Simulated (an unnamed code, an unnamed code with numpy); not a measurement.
# Strain and the band edges of HfO2, part 2 of 2

Wanted: volume and shear deformation potentials of HfO2, with elastic constants from the same runs. The cell was relaxed beforehand at this level; its volume lies 2.5 % under that of the starting entry.

unnamed code; DFT PBEsol, scalar-relativistic, plane waves, PAW; PAW set soft_1.

So far. Step 5 (Strained cell: uniform, -0.5 %): The pressure is 4.04 GPa.

## Step 9: Strained cell: along y, -0.5 %

The opposite sign, so that central differences cancel the even orders.

The cell differs from the one that the last finished run ended in (b 3.311 → 3.278 Å).

File input.yaml:

```yaml
crystal:
  lattice:
    - [5.5270871694, 0.0, 0.0]
    - [0.0, 3.2776685443, 0.0]
    - [0.0, 0.0, 6.4543310419]
  atoms:
    - { symbol: Hf, position: [0.7531328014, 0.25, 0.1112679985] }
    - { symbol: Hf, position: [0.2468671986, 0.75, 0.8887320015] }
    - { symbol: Hf, position: [0.2531328014, 0.25, 0.3887320015] }
    - { symbol: Hf, position: [0.7468671986, 0.75, 0.6112679985] }
    - { symbol: O, position: [0.9764643549, 0.75, 0.3394752022] }
    - { symbol: O, position: [0.0235356451, 0.25, 0.6605247978] }
    - { symbol: O, position: [0.4764643549, 0.75, 0.1605247978] }
    - { symbol: O, position: [0.5235356451, 0.25, 0.8394752022] }
    - { symbol: O, position: [0.8596525539, 0.75, 0.9254111922] }
    - { symbol: O, position: [0.1403474461, 0.25, 0.0745888078] }
    - { symbol: O, position: [0.3596525539, 0.75, 0.5745888078] }
    - { symbol: O, position: [0.6403474461, 0.25, 0.4254111922] }
kpoints:
  mp_grid: { grid: [4, 6, 4] }
hamiltonian:
  xc: pbesol
  pseudopotentials: { kind: paw, paw: { folder: soft_1 }, xc_functional: pbe }
scf:
  occupations: { method: gaussian, width: 0.01 }
  n_extra_bands: 11
output:
  forces: true
  stress: true
  eigenvalues: true
  eigenstates: { kpoints: [[0.0, 0.0, 0.0], [0.0, 0.0, 0.0]] }
  write_potential: true
  volumetric_format: npy
basis:
  ecutwfc: 600.0
relax:
  adjacent_minimum: "off"
  f_tol: 0.002
  max_steps: 30
```

Command:

```console
> dft run input.yaml --threads 8 --pin off --max-ram 16384MiB --backend cpu --events-out ev --progress --plain --runs-dir out
```

Numbers of over 12 decimals in the logs are rounded to 6 here.

What it wrote:

```text
[...]
Crystal: 12 atoms, lattice volume = 116.926 Å³
Basis set: ecut = 600 eV, 3919 PW (Γ), exchange–correlation on 90×54×108 points (8 copies of the dense FFT grid, shifted against one another)
Bands: 87, of which v1, the nominal top of the filled ones, is band 76 counted from 1 (75 counted from 0)
Symmetry: 8 space group operations
[...]
- { symbol: O, position: [0.976005, 0.750000, 0.339102] }
    - { symbol: O, position: [0.023995, 0.25, 0.660898] }
    - { symbol: O, position: [0.476005, 0.750000, 0.160898] }
    - { symbol: O, position: [0.523995, 0.25, 0.839102] }
    - { symbol: O, position: [0.859404, 0.750000, 0.925835] }
    - { symbol: O, position: [0.140596, 0.25, 0.074165] }
    - { symbol: O, position: [0.359404, 0.750000, 0.574165] }
    - { symbol: O, position: [0.640596, 0.25, 0.425835] }
[key lines of the parts left out:]
SCF converged after 5 iterations
Free energy (F): -66903.213507 eV
Fermi energy:    18.211108 eV
P = ⅓ Tr σ = 1.1790 GPa (11.790 kbar)
```

Run time: 36 s. Hardware: 8 threads of Arm Neoverse V1, shared host; peak memory 1.2 GiB; 4.6 min of CPU time.

From the run's Fermi level; bands 1 to 76 are filled. Levels at the listed points:

| k1 | k2 | k3 | band 74 (eV) | band 75 (eV) | band 76 (eV) | band 77 (eV) | band 78 (eV) | band 79 (eV) |
| --- | --- | --- | --- | --- | --- | --- | --- | --- |
| 0 | 0 | 0 | -1.892 | -1.692 | -1.624 | 1.624 | 2.791 | 2.825 |
| 0 | 0 | 0 | -1.892 | -1.692 | -1.624 | 1.624 | 2.791 | 2.825 |

## Step 10: Strained cell: along z, +0.5 %

A stretch along z gives the potentials and stresses for that axis.

The cell differs from the one that the last finished run ended in (b 3.278 → 3.294 Å, c 6.454 → 6.487 Å).

Changes to input.yaml since step 9:

```diff
@@ -3,4 +3,4 @@
     - [5.5270871694, 0.0, 0.0]
-    - [0.0, 3.2776685443, 0.0]
-    - [0.0, 0.0, 6.4543310419]
+    - [0.0, 3.2941392405, 0.0]
+    - [0.0, 0.0, 6.4866026971]
   atoms:
```

What it wrote:

```text
[...]
Crystal: 12 atoms, lattice volume = 118.102 Å³
Basis set: ecut = 600 eV, 3955 PW (Γ), exchange–correlation on 90×54×108 points (8 copies of the dense FFT grid, shifted against one another)
Bands: 87, of which v1, the nominal top of the filled ones, is band 76 counted from 1 (75 counted from 0)
Symmetry: 8 space group operations
[...]
- { symbol: O, position: [0.977437, 0.750000, 0.340057] }
    - { symbol: O, position: [0.022563, 0.250000, 0.659943] }
    - { symbol: O, position: [0.477437, 0.750000, 0.159943] }
    - { symbol: O, position: [0.522563, 0.250000, 0.840057] }
    - { symbol: O, position: [0.859717, 0.750000, 0.924853] }
    - { symbol: O, position: [0.140283, 0.250000, 0.075147] }
    - { symbol: O, position: [0.359717, 0.750000, 0.575147] }
    - { symbol: O, position: [0.640283, 0.250000, 0.424853] }
[key lines of the parts left out:]
SCF converged after 5 iterations
Free energy (F): -66903.213075 eV
Fermi energy:    18.006995 eV
P = ⅓ Tr σ = -1.2574 GPa (-12.574 kbar)
```

Elapsed: 36 s, on 8 threads; peak memory 1.2 GiB; 4.6 min of CPU time.

From the run's Fermi level; bands 1 to 76 are filled. Levels at the listed points:

```csv
k1,k2,k3,band 74 (eV),band 75 (eV),band 76 (eV),band 77 (eV),band 78 (eV),band 79 (eV)
0,0,0,-1.926,-1.702,-1.644,1.644,2.754,2.762
0,0,0,-1.926,-1.702,-1.644,1.644,2.754,2.762
```

## Step 11: Strained cell: along z, -0.5 %

The opposite sign, so that central differences cancel the even orders.

The cell differs from the one that the last finished run ended in (c 6.487 → 6.422 Å).

Changes to input.yaml since step 10:

```diff
@@ -4,3 +4,3 @@
     - [0.0, 3.2941392405, 0.0]
-    - [0.0, 0.0, 6.4866026971]
+    - [0.0, 0.0, 6.4220593867]
   atoms:
```

What it wrote:

```text
[...]
Crystal: 12 atoms, lattice volume = 116.926 Å³
Basis set: ecut = 600 eV, 3915 PW (Γ), exchange–correlation on 90×54×108 points (8 copies of the dense FFT grid, shifted against one another)
Bands: 87, of which v1, the nominal top of the filled ones, is band 76 counted from 1 (75 counted from 0)
Symmetry: 8 space group operations
[...]
- { symbol: O, position: [0.975554, 0.75, 0.338947] }
    - { symbol: O, position: [0.024446, 0.25, 0.661053] }
    - { symbol: O, position: [0.475554, 0.75, 0.161053] }
    - { symbol: O, position: [0.524446, 0.25, 0.838947] }
    - { symbol: O, position: [0.859619, 0.75, 0.925924] }
    - { symbol: O, position: [0.140381, 0.25, 0.074076] }
    - { symbol: O, position: [0.359619, 0.75, 0.574076] }
    - { symbol: O, position: [0.640381, 0.25, 0.425924] }
[key lines of the parts left out:]
SCF converged after 5 iterations
Free energy (F): -66903.212922 eV
Fermi energy:    18.238810 eV
P = ⅓ Tr σ = 1.3385 GPa (13.385 kbar)
```

The job ended after 36 s (8 threads; peak memory 1.2 GiB; 4.6 min of CPU time).

From the run's Fermi level; bands 1 to 76 are filled. Levels at the listed points:

```
k1  k2  k3  band 74 (eV)  band 75 (eV)  band 76 (eV)  band 77 (eV)  band 78 (eV)  band 79 (eV)
 0   0   0        -1.938        -1.714        -1.652         1.652         2.747         2.758
 0   0   0        -1.938        -1.714        -1.652         1.652         2.747         2.758
```

## Step 12: Deformation potentials

Levels of different cells share no zero. Differences between bands need none; single edges are taken against the potential at the nuclei and a deep semicore band.

This step: DFT PBEsol, scalar-relativistic, plane waves, PAW; PAW set soft_1 (unnamed code with numpy post-processing).

This step gave:

```yaml
modulus_for_uniform_scaling_voigt: 257.4 GPa
conduction_volume_potential: 3.649 eV, from the deepest semicore band
valence_volume_potential: 3.737 eV, from the deepest semicore band
longitudinal_constants: 479.8, 364.8, 426.2 GPa, along x, y and z of the run's Cartesian frame, ions relaxed
volume_deformation_potential_of_the_gap: -0.088 eV, dE_gap/dlnV
```

Central differences at +-0.005; hydro per unit volume strain; mean over a degenerate set; potential at the nuclei: smooth potential under a Gaussian of 0.2 Å, mean over atoms; neither reference gives absolute potentials; axial rows are left out, since a level close to the edge can cross it under strain. Deformation, by row:

```csv
strain,band,point,kx (Å⁻¹),ky (Å⁻¹),kz (Å⁻¹),"dE/d(strain), from the electrostatic potential at the nuclei (eV)",the same from the deepest semicore band (eV),lowest branch less the mean (eV),highest branch less the mean (eV)
hydro,conduction,Γ,0,0,0,1.299,3.649,-,-
hydro,valence,Γ,0,0,0,1.387,3.737,-,-
```

One per cent more volume, by uniform scaling, moves the gap of 3.30 eV by -1 meV.

## Step 13: Outcome

```
modulus for uniform scaling (Voigt)     : 257.4 GPa
conduction volume potential             : 3.649 eV, from the deepest semicore band
valence volume potential                : 3.737 eV, from the deepest semicore band
longitudinal constants                  : 479.8, 364.8, 426.2 GPa, along x, y and z of the run's Cartesian frame, ions relaxed
volume deformation potential of the gap : -0.088 eV, dE_gap/dlnV
```

**Reading.** The gap changes by -0.09 eV per unit of uniform volume strain; no pressure coefficient is given, since the simple scheme used here fails for monoclinic and triclinic cells, for very soft cells and where levels near the edge can cross. The gap hardly moves with uniform scaling of the cell. Differences between bands need no reference. Shifts of a single edge depend on the reference, and neither one used here is absolute. Spin–orbit coupling is left out, which can shift and split bands of the heavier elements. The PAW files were made for PBE, whichever functional acts on the valence electrons.

[Launcher and loader lines and one remark on files are left out of these logs.]

[Logs are printed without paths, hosts, clocks, repeated set-up lines and the standing remarks that a program may print on its own settings, such as how far it seeks lower states.]

[Hosts, paths, dates, database ids (printed as entryN), source tags and the programs' standing remarks are cut or masked in the printed files.]
